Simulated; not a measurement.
**Charge state +1 of Cd_Al in AlN (F-43m)**

How does the lattice of AlN (F-43m) respond to Cd_Al at charge +1, and which states lie at the filling edge? The model is a cell of 54 host atoms with 1 Al taken out and 1 Cd put in.

Method: plane-wave PAW DFT, r2SCAN; relaxation and single points of a defect supercell at fixed charge in a uniform background.

## Step 1: The structure

The cell holds 54 atoms: 26 Al, 27 N and 1 Cd. Its edges and angles: a = 9.269 Å, b = 9.269 Å, c = 9.269 Å, α = 60.0°, β = 60.0°, γ = 60.0°. It derives from AlN (space group F-43m). Nearest the centre at fractional (0.333, 0.667, 0.667): Cd35 at 0.00 Å, N34 at 1.89 Å, N30 at 1.89 Å, N18 at 1.89 Å, N36 at 1.89 Å, Al23 at 3.09 Å, Al31 at 3.09 Å, Al5 at 3.09 Å. The cell carries charge +1.

Coordinates:

```xyz
54
Lattice="0.0000 6.5542 6.5542 6.5542 0.0000 6.5542 6.5542 6.5542 0.0000" Properties=species:S:1:pos:R:3 pbc="T T T"
Al    0.0000    0.0000    0.0000
N     1.0924    1.0924    1.0924
Al    2.1847    2.1847    0.0000
N     3.2771    3.2771    1.0924
Al    4.3695    4.3695    0.0000
N     5.4618    5.4618    1.0924
Al    2.1847    0.0000    2.1847
N     3.2771    1.0924    3.2771
Al    4.3695    2.1847    2.1847
N     5.4618    3.2771    3.2771
Al    6.5542    4.3695    2.1847
N     7.6466    5.4618    3.2771
Al    4.3695    0.0000    4.3695
N     5.4618    1.0924    5.4618
Al    6.5542    2.1847    4.3695
N     7.6466    3.2771    5.4618
Al    8.7389    4.3695    4.3695
N     9.8313    5.4618    5.4618
Al    0.0000    2.1847    2.1847
N     1.0924    3.2771    3.2771
Al    2.1847    4.3695    2.1847
N     3.2771    5.4618    3.2771
Al    4.3695    6.5542    2.1847
N     5.4618    7.6466    3.2771
Al    2.1847    2.1847    4.3695
N     3.2771    3.2771    5.4618
Al    4.3695    4.3695    4.3695
N     5.4618    5.4618    5.4618
Al    6.5542    6.5542    4.3695
N     7.6466    7.6466    5.4618
Al    4.3695    2.1847    6.5542
N     5.4618    3.2771    7.6466
Al    6.5542    4.3695    6.5542
N     7.6466    5.4618    7.6466
Cd    8.7389    6.5542    6.5542
N     9.8313    7.6466    7.6466
Al    0.0000    4.3695    4.3695
N     1.0924    5.4618    5.4618
Al    2.1847    6.5542    4.3695
N     3.2771    7.6466    5.4618
Al    4.3695    8.7389    4.3695
N     5.4618    9.8313    5.4618
Al    2.1847    4.3695    6.5542
N     3.2771    5.4618    7.6466
Al    4.3695    6.5542    6.5542
N     5.4618    7.6466    7.6466
Al    6.5542    8.7389    6.5542
N     7.6466    9.8313    7.6466
Al    4.3695    4.3695    8.7389
N     5.4618    5.4618    9.8313
Al    6.5542    6.5542    8.7389
N     7.6466    7.6466    9.8313
Al    8.7389    8.7389    8.7389
N     9.8313    9.8313    9.8313
```

Screening for the image-charge correction: ε∞ = 4.64, ε0 = 8.51, computed on the host (DFPT, PBEsol, on the r2SCAN cell), and a cell off the functional's own equilibrium shifts the ionic part.

The cell's shortest repeat is 9.3 Å.

## Step 2: Relaxation, r2SCAN

Each atom starts 0.05 Å or so off its site in a random direction: a symmetric start keeps its symmetry, and would miss off-centre moves and Jahn–Teller distortions. Forces are taken at one point at (¼, ¼, ¼). The cell holds 1 electron fewer than the neutral one, with a uniform background that keeps it neutral on the whole.

A first try with fixed occupations did not converge (289 cycles in all, 3 min). This run has a Fermi–Dirac width of 0.01 eV.

Contents of qp1.relax_smeared/input.yaml:

```yaml
crystal:
  lattice:
    - [0.0, 6.55418986, 6.55418986]
    - [6.55418986, 0.0, 6.55418986]
    - [6.55418986, 6.55418986, 0.0]
  atoms:
    - { symbol: Al, position: [0.0, 0.0, 0.0] }
    - { symbol: "N", position: [0.08333333, 0.08333333, 0.08333333] }
    - { symbol: Al, position: [0.0, 0.0, 0.33333333] }
    - { symbol: "N", position: [0.08333333, 0.08333333, 0.41666667] }
    - { symbol: Al, position: [0.0, 0.0, 0.66666667] }
    - { symbol: "N", position: [0.08333333, 0.08333333, 0.75] }
    - { symbol: Al, position: [0.0, 0.33333333, 0.0] }
    - { symbol: "N", position: [0.08333333, 0.41666667, 0.08333333] }
    - { symbol: Al, position: [0.0, 0.33333333, 0.33333333] }
    - { symbol: "N", position: [0.08333333, 0.41666667, 0.41666667] }
    - { symbol: Al, position: [0.0, 0.33333333, 0.66666667] }
    - { symbol: "N", position: [0.08333333, 0.41666667, 0.75] }
    - { symbol: Al, position: [0.0, 0.66666667, 0.0] }
    - { symbol: "N", position: [0.08333333, 0.75, 0.08333333] }
    - { symbol: Al, position: [0.0, 0.66666667, 0.33333333] }
    - { symbol: "N", position: [0.08333333, 0.75, 0.41666667] }
    - { symbol: Al, position: [0.0, 0.66666667, 0.66666667] }
    - { symbol: "N", position: [0.08333333, 0.75, 0.75] }
    - { symbol: Al, position: [0.33333333, 0.0, 0.0] }
    - { symbol: "N", position: [0.41666667, 0.08333333, 0.08333333] }
    - { symbol: Al, position: [0.33333333, 0.0, 0.33333333] }
    - { symbol: "N", position: [0.41666667, 0.08333333, 0.41666667] }
    - { symbol: Al, position: [0.33333333, 0.0, 0.66666667] }
    - { symbol: "N", position: [0.41666667, 0.08333333, 0.75] }
    - { symbol: Al, position: [0.33333333, 0.33333333, 0.0] }
    - { symbol: "N", position: [0.41666667, 0.41666667, 0.08333333] }
    - { symbol: Al, position: [0.33333333, 0.33333333, 0.33333333] }
    - { symbol: "N", position: [0.41666667, 0.41666667, 0.41666667] }
    - { symbol: Al, position: [0.33333333, 0.33333333, 0.66666667] }
    - { symbol: "N", position: [0.41666667, 0.41666667, 0.75] }
    - { symbol: Al, position: [0.33333333, 0.66666667, 0.0] }
    - { symbol: "N", position: [0.41666667, 0.75, 0.08333333] }
    - { symbol: Al, position: [0.33333333, 0.66666667, 0.33333333] }
    - { symbol: "N", position: [0.41666667, 0.75, 0.41666667] }
    - { symbol: Cd, position: [0.33333333, 0.66666667, 0.66666667] }
    - { symbol: "N", position: [0.41666667, 0.75, 0.75] }
    - { symbol: Al, position: [0.66666667, 0.0, 0.0] }
    - { symbol: "N", position: [0.75, 0.08333333, 0.08333333] }
    - { symbol: Al, position: [0.66666667, 0.0, 0.33333333] }
    - { symbol: "N", position: [0.75, 0.08333333, 0.41666667] }
    - { symbol: Al, position: [0.66666667, 0.0, 0.66666667] }
    - { symbol: "N", position: [0.75, 0.08333333, 0.75] }
    - { symbol: Al, position: [0.66666667, 0.33333333, 0.0] }
    - { symbol: "N", position: [0.75, 0.41666667, 0.08333333] }
    - { symbol: Al, position: [0.66666667, 0.33333333, 0.33333333] }
    - { symbol: "N", position: [0.75, 0.41666667, 0.41666667] }
    - { symbol: Al, position: [0.66666667, 0.33333333, 0.66666667] }
    - { symbol: "N", position: [0.75, 0.41666667, 0.75] }
    - { symbol: Al, position: [0.66666667, 0.66666667, 0.0] }
    - { symbol: "N", position: [0.75, 0.75, 0.08333333] }
    - { symbol: Al, position: [0.66666667, 0.66666667, 0.33333333] }
    - { symbol: "N", position: [0.75, 0.75, 0.41666667] }
    - { symbol: Al, position: [0.66666667, 0.66666667, 0.66666667] }
    - { symbol: "N", position: [0.75, 0.75, 0.75] }
  host:
    repeats: [3, 3, 3]
    atoms:
      - { symbol: Al, position: [0.0, 0.0, 0.0] }
      - { symbol: "N", position: [0.25, 0.25, 0.25] }
total_charge: 1
basis:
  ecutwfc: 500
  xc_grid: 2
hamiltonian:
  xc: r2scan
  pseudopotentials: { kind: paw, paw: { folder: soft_1 } }
kpoints:
  mp_grid: { grid: [1, 1, 1], shift: [0.25, 0.25, 0.25] }
scf:
  occupations: { method: fermi_dirac, width: 0.01 }
  max_iter: 100
output:
  forces: true
  charged_corrections:
    epsilon: 4.64
    static_epsilon: 8.51
    defect_position: [0.333333, 0.666667, 0.666667]
relax:
  f_tol: 0.02
  max_steps: 80
  random_displacement: { amplitude: 0.05, seed: 7411 }
checkpoint:
  write: "../qp1.relax_smeared.run"
  compress: false
  write_wavefunctions: true
  write_every: 100000
```

Launch:

```bash
> dft run input.yaml --threads 4 --pin off --max-ram 7536MiB --backend cpu --events-out ev --progress --plain --runs-dir out
```

Numbers of over 12 decimals in the logs are rounded to 6 here.

The program printed:

```text
[... repeated set-up lines and file paths are left out, and long positions are rounded to six places ...]
Engine: dft, aarch64-unknown-linux-gnu
Pseudopotentials: kind: paw
Pseudopotential: Al, paw, valence charge 3, recommended cutoff 500 eV (meta_gga), soft_1/Al.paw
Pseudopotential: N, paw, valence charge 5, recommended cutoff 500 eV (meta_gga), soft_1/N.paw
Pseudopotential: Cd, paw, valence charge 20, recommended cutoff 500 eV (meta_gga), soft_1/Cd.paw
Functional definition: r2SCAN
  parameter k0 = 0.174
  parameter k1 = 0.065
  parameter a1 = 4.9479
  exchange = r2scan_x(k0 = k0, k1 = k1, a1 = a1)
  correlation = r2scan_c
Crystal: 54 atoms, lattice volume = 563.102 Å³
Basis set: ecut = 500 eV, 14331 PW (Γ), exchange–correlation on 144×144×144 points (8 copies of the dense FFT grid, shifted against one another)
Bands: 170, of which v1, the nominal top of the filled ones, is band 116 counted from 1 (115 counted from 0)
Symmetry: 1 space group operations
k-points: 1
Non-local potential: Al, projectors of the file, l = 0: 2, l = 1: 2, l = 2: 1
Non-local potential: N, projectors of the file, l = 0: 2, l = 1: 2, l = 2: 1
Non-local potential: Cd, projectors of the file, l = 0: 3, l = 1: 2, l = 2: 2, l = 3: 1
PAW form: soft (Blöchl's): semilocal exchange-correlation on the pseudo side does not see the compensation charge
PAW frozen core: Al, regenerated for the run's functional (the file was generated under x = pbe(κ = 0.804, μ = 0.219515), c = pbe(β = 0.066725))
PAW frozen core: N, regenerated for the run's functional (the file was generated under x = pbe(κ = 0.804, μ = 0.219515), c = pbe(β = 0.066725))
PAW frozen core: Cd, regenerated for the run's functional (the file was generated under x = pbe(κ = 0.804, μ = 0.219515), c = pbe(β = 0.066725))
PAW one-centre angular grid: Al, 302 points (default); XC on 160 Gauss nodes
PAW one-centre angular grid: N, 302 points (default); XC on 160 Gauss nodes
PAW one-centre angular grid: Cd, 590 points (default); XC on 160 Gauss nodes
Initial density: superposition of atomic densities (chi_scale 0.1, normalization cell, long waves kept (reshape's long-wave potential 0.37 eV rms))
Initial wavefunctions: pseudopotential atomic-orbital guess
Functional: x = r2scan, c = r2scan; τ floored in thin density (d = 2e-4 eV/Å³)
SCF iter   1: F=—  HF=-32821.725368 eV  |F-HF|=—  |Δ(HF+E_count)|=         —  Δρ=1.39e-1  dr2=1.43e2  dr2_τ=1.46e1  ethr=3.10e-3  ⟨swp⟩=6.0  Hψ=734  notcnv=0  defer=26
preconditioner: auto → Resta (q_TF=auto, 2.353 Å⁻¹)  ε∞=3.3  [insulator: Δε(μ)=0.048 eV  Ē_g=15.327 eV  σ=0.010 eV  W_gap=0.83  n_scr=136 (ndim 8)  ℏωp=23.4 eV  f_vac=0.000  D(μ)=30.80/eV (n_scr^D=306)  ε∞_Penn≈3.3]
SCF iter   2: F=—  HF=-32787.815340 eV  |F-HF|=—  |Δ(HF+E_count)|=    3.39e1  Δρ=5.38e-2  dr2=1.40e1  dr2_τ=3.06e0  ethr=3.10e-3  ⟨swp⟩=3.0  Hψ=324  notcnv=0  defer=49
SCF iter   3: F=—  HF=-32790.343276 eV  |F-HF|=—  |Δ(HF+E_count)|=    2.53e0  Δρ=3.85e-2  dr2=7.95e0  dr2_τ=7.19e-1  ethr=3.10e-3  ⟨swp⟩=2.0  Hψ=313  notcnv=0  defer=49
SCF iter   4: F=—  HF=-32790.457040 eV  |F-HF|=—  |Δ(HF+E_count)|=   1.14e-1  Δρ=2.75e-2  dr2=5.00e0  dr2_τ=5.12e-1  ethr=3.10e-3  ⟨swp⟩=3.0  Hψ=313  notcnv=0  defer=49
SCF iter   5: F=—  HF=-32789.998771 eV  |F-HF|=—  |Δ(HF+E_count)|=   4.58e-1  Δρ=1.69e-2  dr2=1.86e0  dr2_τ=6.14e-2  ethr=2.16e-3  ⟨swp⟩=2.0  Hψ=168  notcnv=0  defer=49
SCF iter   6: F=—  HF=-32790.162009 eV  |F-HF|=—  |Δ(HF+E_count)|=   1.63e-1  Δρ=1.80e-2  dr2=2.18e0  dr2_τ=1.56e-1  ethr=8.01e-4  ⟨swp⟩=2.0  Hψ=200  notcnv=0  defer=49
SCF iter   7: F=—  HF=-32789.984037 eV  |F-HF|=—  |Δ(HF+E_count)|=   1.78e-1  Δρ=1.36e-2  dr2=1.12e0  dr2_τ=2.01e-2  ethr=8.01e-4  ⟨swp⟩=1.0  Hψ=121  notcnv=0  defer=49
SCF iter   8: F=—  HF=-32789.914599 eV  |F-HF|=—  |Δ(HF+E_count)|=   6.94e-2  Δρ=8.46e-3  dr2=3.88e-1  dr2_τ=2.04e-2  ethr=4.84e-4  ⟨swp⟩=2.0  Hψ=125  notcnv=0  defer=49
SCF iter   9: F=—  HF=-32789.905771 eV  |F-HF|=—  |Δ(HF+E_count)|=   8.83e-3  Δρ=5.88e-3  dr2=1.96e-1  dr2_τ=2.79e-3  ethr=1.67e-4  ⟨swp⟩=1.0  Hψ=121  notcnv=0  defer=49
SCF iter  10: F=—  HF=-32789.903446 eV  |F-HF|=—  |Δ(HF+E_count)|=   2.32e-3  Δρ=4.40e-3  dr2=1.12e-1  dr2_τ=3.85e-3  ethr=8.45e-5  ⟨swp⟩=1.0  Hψ=121  notcnv=0  defer=49
SCF iter  11: F=—  HF=-32789.901650 eV  |F-HF|=—  |Δ(HF+E_count)|=   1.80e-3  Δρ=2.65e-3  dr2=4.13e-2  dr2_τ=2.05e-3  ethr=4.83e-5  ⟨swp⟩=1.0  Hψ=121  notcnv=0  defer=49
SCF iter  12: F=—  HF=-32789.900653 eV  |F-HF|=—  |Δ(HF+E_count)|=   9.97e-4  Δρ=5.92e-4  dr2=2.08e-3  dr2_τ=1.04e-4  ethr=1.78e-5  ⟨swp⟩=1.0  Hψ=121  notcnv=0  defer=49
SCF iter  13: F=—  HF=-32789.900406 eV  |F-HF|=—  |Δ(HF+E_count)|=   2.47e-4  Δρ=3.54e-4  dr2=7.20e-4  dr2_τ=3.07e-5  ethr=8.99e-7  ⟨swp⟩=1.0  Hψ=170  notcnv=0  defer=49
SCF iter  14: F=—  HF=-32789.900390 eV  |F-HF|=—  |Δ(HF+E_count)|=   1.59e-5  Δρ=8.00e-5  dr2=3.38e-5  dr2_τ=1.93e-6  ethr=3.10e-7  ⟨swp⟩=1.0  Hψ=121  notcnv=0  defer=49
SCF iter  15: F=-32789.900388 eV  HF=-32789.900390 eV  |F-HF|=1.87e-6  |Δ(HF+E_count)|=   2.30e-8  Δρ=2.04e-5  dr2=2.55e-6  dr2_τ=1.32e-7  ethr=4.31e-9  ⟨swp⟩=2.0  Hψ=412  notcnv=0
SCF 1 converged in 15 iterations: F = -32789.900388 eV  dr2 = 2.55e-6
  greatest PAW one-centre occupation: 1.002 electrons in one spin orbital (limit 2), on the Cd atom at site 34 (counted from 0), in its partial waves of l = 0
relax step   1: F+E_penalty+E_count = -32789.90038823 eV  Δ(F+E_penalty+E_count) = +0.000e0 eV  max|allowed force component| = 5.583e0 eV/Å  Δτ_max = 0.0000 Å  (15 SCF iters, dr2 threshold 1.00e-5 eV, accepted)
[... the SCF cycles and remarks between the steps are left out from here to the last step ...]
relax step   2: F+E_penalty+E_count = -32793.44503772 eV  Δ(F+E_penalty+E_count) = -3.545e0 eV  max|allowed force component| = 1.758e0 eV/Å  Δτ_max = 0.1619 Å  (12 SCF iters, dr2 threshold 1.00e-4 eV, accepted)
relax step   3: F+E_penalty+E_count = -32794.28626708 eV  Δ(F+E_penalty+E_count) = -8.412e-1 eV  max|allowed force component| = 3.946e-1 eV/Å  Δτ_max = 0.1383 Å  (14 SCF iters, dr2 threshold 1.00e-4 eV, accepted)
relax step   4: F+E_penalty+E_count = -32794.18161608 eV  Δ(F+E_penalty+E_count) = +1.047e-1 eV  max|allowed force component| = 7.605e-1 eV/Å  Δτ_max = 0.0855 Å  (12 SCF iters, dr2 threshold 9.73e-6 eV, rejected (line search))
relax step   5: F+E_penalty+E_count = -32794.31706810 eV  Δ(F+E_penalty+E_count) = -3.080e-2 eV  max|allowed force component| = 4.397e-2 eV/Å  Δτ_max = 0.0275 Å  (16 SCF iters, accepted)
SCF iter   1: F=—  HF=-32794.318944 eV  |F-HF|=—  |Δ(HF+E_count)|=         —  Δρ=3.36e-3  dr2=9.00e-2  dr2_τ=6.29e-3  ethr=5.37e-5  ⟨swp⟩=5.0  Hψ=359  notcnv=0  defer=47
SCF iter   2: F=—  HF=-32794.367319 eV  |F-HF|=—  |Δ(HF+E_count)|=   4.84e-2  Δρ=1.41e-2  dr2=1.61e0  dr2_τ=7.81e-2  ethr=3.88e-5  ⟨swp⟩=2.0  Hψ=200  notcnv=0  defer=49  recentre
SCF iter   3: F=—  HF=-32794.318429 eV  |F-HF|=—  |Δ(HF+E_count)|=   4.89e-2  Δρ=1.24e-3  dr2=1.23e-2  dr2_τ=7.67e-4  ethr=3.88e-5  ⟨swp⟩=2.0  Hψ=164  notcnv=0  defer=49
SCF iter   4: F=—  HF=-32794.318709 eV  |F-HF|=—  |Δ(HF+E_count)|=   2.79e-4  Δρ=1.99e-3  dr2=3.26e-2  dr2_τ=1.51e-3  ethr=5.30e-6  ⟨swp⟩=1.0  Hψ=121  notcnv=0  defer=49  recentre
SCF iter   5: F=—  HF=-32794.318221 eV  |F-HF|=—  |Δ(HF+E_count)|=   4.88e-4  Δρ=5.89e-4  dr2=2.70e-3  dr2_τ=4.12e-5  ethr=5.30e-6  ⟨swp⟩=1.0  Hψ=121  notcnv=0  defer=49
SCF iter   6: F=—  HF=-32794.318161 eV  |F-HF|=—  |Δ(HF+E_count)|=   6.05e-5  Δρ=1.92e-4  dr2=2.96e-4  dr2_τ=1.52e-5  ethr=1.17e-6  ⟨swp⟩=1.0  Hψ=121  notcnv=0  defer=49
SCF iter   7: F=—  HF=-32794.318152 eV  |F-HF|=—  |Δ(HF+E_count)|=   9.25e-6  Δρ=6.72e-5  dr2=3.13e-5  dr2_τ=1.78e-6  ethr=1.28e-7  ⟨swp⟩=1.0  Hψ=121  notcnv=0  defer=49
SCF iter   8: F=—  HF=-32794.317917 eV  |F-HF|=—  |Δ(HF+E_count)|=   2.35e-4  Δρ=4.32e-5  dr2=1.32e-5  dr2_τ=3.77e-7  ethr=1.35e-8  ⟨swp⟩=1.0  Hψ=121  notcnv=0  defer=49
SCF iter   9: F=—  HF=-32794.317917 eV  |F-HF|=—  |Δ(HF+E_count)|=   1.80e-8  Δρ=2.06e-5  dr2=3.33e-6  dr2_τ=6.79e-8  ethr=5.68e-9  ⟨swp⟩=1.0  Hψ=121  notcnv=0  defer=49
SCF iter  10: F=-32794.317917 eV  HF=-32794.317917 eV  |F-HF|=4.11e-8  |Δ(HF+E_count)|=   3.00e-8  Δρ=2.95e-6  dr2=5.65e-8  dr2_τ=5.54e-9  ethr=4.31e-11  ⟨swp⟩=2.0  Hψ=412  notcnv=0
SCF 6 converged in 10 iterations: F = -32794.317917 eV  dr2 = 5.65e-8
relax step   6: F+E_penalty+E_count = -32794.31791690 eV  Δ(F+E_penalty+E_count) = -8.488e-4 eV  max|allowed force component| = 1.926e-2 eV/Å  Δτ_max = 0.0046 Å  (10 SCF iters, accepted)
NSCF: frozen V_eff on 1 k-points
the band table was solved once a step of the walk had ended and its energy, with any forces and stress, was formed, with the checks that follow a solve (859 applications of the Hamiltonian). They found nothing against the state; [...]
iter 1 solved again at ethr=2.17e-11 eV; its pass at ethr=3.10e-3 eV (dr2=5.03e-8 eV) is discarded
SCF iter   1: F=—  HF=-32794.317917 eV  |F-HF|=—  |Δ(HF+E_count)|=         —  Δρ=2.95e-6  dr2=5.67e-8  dr2_τ=5.56e-9  ethr=2.17e-11  ⟨swp⟩=1.0  Hψ=474  notcnv=0
SCF iter   2: F=—  HF=-32794.317917 eV  |F-HF|=—  |Δ(HF+E_count)|=   3.83e-8  Δρ=1.73e-5  dr2=2.46e-6  dr2_τ=1.02e-7  ethr=2.17e-11  ⟨swp⟩=3.0  Hψ=402  notcnv=0  recentre
SCF iter   3: F=-32794.317917 eV  HF=-32794.317917 eV  |F-HF|=6.88e-9  |Δ(HF+E_count)|=   3.78e-8  Δρ=1.49e-6  dr2=1.24e-8  dr2_τ=7.24e-10  ethr=2.17e-11  ⟨swp⟩=2.0  Hψ=406  notcnv=0
SCF 7 converged in 3 iterations: F = -32794.317917 eV  dr2 = 1.24e-8
NSCF: frozen V_eff on 1 k-points
the band table was solved once a step of the walk had ended and its energy, with any forces and stress, was formed, with the checks that follow a solve (649 applications of the Hamiltonian). They found nothing against the state; [...]
SCF converged after 3 iterations
Free energy (F): -32794.317917 eV
Harris-Foulkes:  -32794.317917 eV  (|F-HF|=6.88e-9)
Internal energy: -32794.290220 eV  (E = F + TS)
E sigma→0 (E₀):  -32794.304068 eV
Entropy (-TS):   -0.027697 eV (-0.513 meV/atom)
Fermi energy:    7.372731 eV
--- Per-component energies (eV) ---
  E_band       = -155.599973
  E_kinetic    = 4671.048545
  E_local      = -10389.633666  (includes V_loc(G=0)·N_el)
  E_nonlocal   = 1290.136667
  E_hartree    = 4340.047724
  E_xc         = -2703.212731
  E_vxc        = -3353.219327  (∫ρ·V_xc dr)
  E_paw        = -19979.342680  (= ΣΔE_a)
  E_vpaw       = -1236.444574  (= ΣTr[D̂ρ^β])
  E_aug_tail   = -0.000217  (compensation charges beyond the density's cutoff)
  E_vtau       = 182.417605  (kinetic-family band-sum trace: ∫τ·v_τ [+ j·A + Jᵃ·Aᵃ] dr)
  E_ewald      = -10020.408037
  E_core_change = -2.925825  (= ΣΔE_core)
  E_smearing   = -0.027697  (= −TS)
  E_closure    = 0.000000  (closes the sum)
  E_deformation_potential = 17.470393  (in the stress; not in F)
  Σ components = -32794.317917   (vs F -32794.317917, Δ=0.00e0)
--- Forces (eV/Å), atoms counted from 1 ---
  atom   1  Al    -0.00365553     0.00221814     0.00451621
  atom   2  N     -0.00110927     0.00360669     0.00099585
  [... 2 atoms left out ...]
  atom   5  Al    -0.00142498     0.00273455    -0.01803897
  [... 7 atoms left out ...]
  atom  13  Al    -0.00506352    -0.01341765     0.00726288
  [... 4 atoms left out ...]
  atom  18  N      0.00824765     0.01698757     0.01487986
  [... 4 atoms left out ...]
  atom  23  Al     0.00423705     0.00474753    -0.00926367
  [... 6 atoms left out ...]
  atom  30  N     -0.01110711    -0.00793591    -0.00455625
  atom  31  Al    -0.00165332    -0.00909063    -0.00066108
  [... 2 atoms left out ...]
  atom  34  N     -0.01812066    -0.00768749    -0.00992466
  atom  35  Cd    -0.00107188     0.00409978     0.00721680
  atom  36  N      0.01527085    -0.00938599    -0.01094905
  [... 16 atoms left out ...]
  atom  53  Al    -0.00096051     0.00309034     0.00323665
  [... 1 atom left out ...]
  max |Σ_I F_I| component: 1.00e-2 eV/Å
--- Charged-cell corrections in eV (Makov–Payne, q = +1.000 e, ε = 8.510) ---
  F (periodic)     = -32794.317917  (uncorrected; the corrections below are reported, never added to it)
  E_corr1          = +0.295917  (monopole, q²α_M/2εL)
  F Makov-Payne    = -32794.022000  (F + E_corr1; no measured alignment; for a localised charge, not one spread in a band: unchecked)
  no potential alignment in this run, which stands beside a crystal: run the host's input off dft write-host-input, and read the two finished runs by dft place-levels (neither reads a slab, a wire or a sheet, whose cell leaves a vacuum)
--- Band table (eV) ---
  k-point 0: bands = ["-96.5971", "-56.7857", "-56.7853", "-56.6761", [... 162 left out ...] "18.5382", "18.5410", "18.5995", "19.0750"]
--- Relaxed structure (6 steps of the walk, 5 accepted, 0 SCFs on fresh bases) ---
  F+E_penalty+E_count = -32794.31791690 eV   max|allowed force component| = 1.926e-2 eV/Å
  atoms:
    - { symbol: Al, position: [-7.597602655100806e-5, -0.000324, 0.000203] }
    - { symbol: N, position: [0.083647, 0.083111, 0.083623] }
    [... 2 atoms left out ...]
    - { symbol: Al, position: [-0.002139, 0.005878, 0.664789] }
    [... 7 atoms left out ...]
    - { symbol: Al, position: [-0.002229, 0.664282, 0.006448] }
    [... 4 atoms left out ...]
    - { symbol: N, position: [0.047786, 0.760265, 0.760822] }
    [... 4 atoms left out ...]
    - { symbol: Al, position: [0.333630, 0.002080, 0.666823] }
    [... 6 atoms left out ...]
    - { symbol: N, position: [0.426958, 0.382014, 0.761013] }
    - { symbol: Al, position: [0.333616, 0.666364, 0.002618] }
    [... 2 atoms left out ...]
    - { symbol: N, position: [0.426920, 0.760435, 0.382843] }
    - { symbol: Cd, position: [0.332844, 0.666926, 0.667743] }
    - { symbol: N, position: [0.426697, 0.759168, 0.759658] }
    [... 16 atoms left out ...]
    - { symbol: Al, position: [0.669220, 0.666378, 0.666874] }
    [... 1 atom left out ...]
```

Run time: 80 s. Hardware: 4 threads of Arm Neoverse V1, shared host; peak memory 1.2 GiB; 5.1 min of CPU time.

(Part 1 of 2 ends here.)

[Logs are printed without paths, hosts, clocks, repeated set-up lines and the standing remarks that a program may print on its own settings, such as how far it seeks lower states.]

[Hosts, paths, dates, database ids (printed as entryN), source tags and the programs' standing remarks are cut or masked in the printed files.]

[A defect's name tells the site on which it was built; relaxed atoms can leave that site.]

[For some hosts the program warned that the k-mesh of the response run may be too coarse for force constants and the static dielectric constant; such warnings are not shown here.]
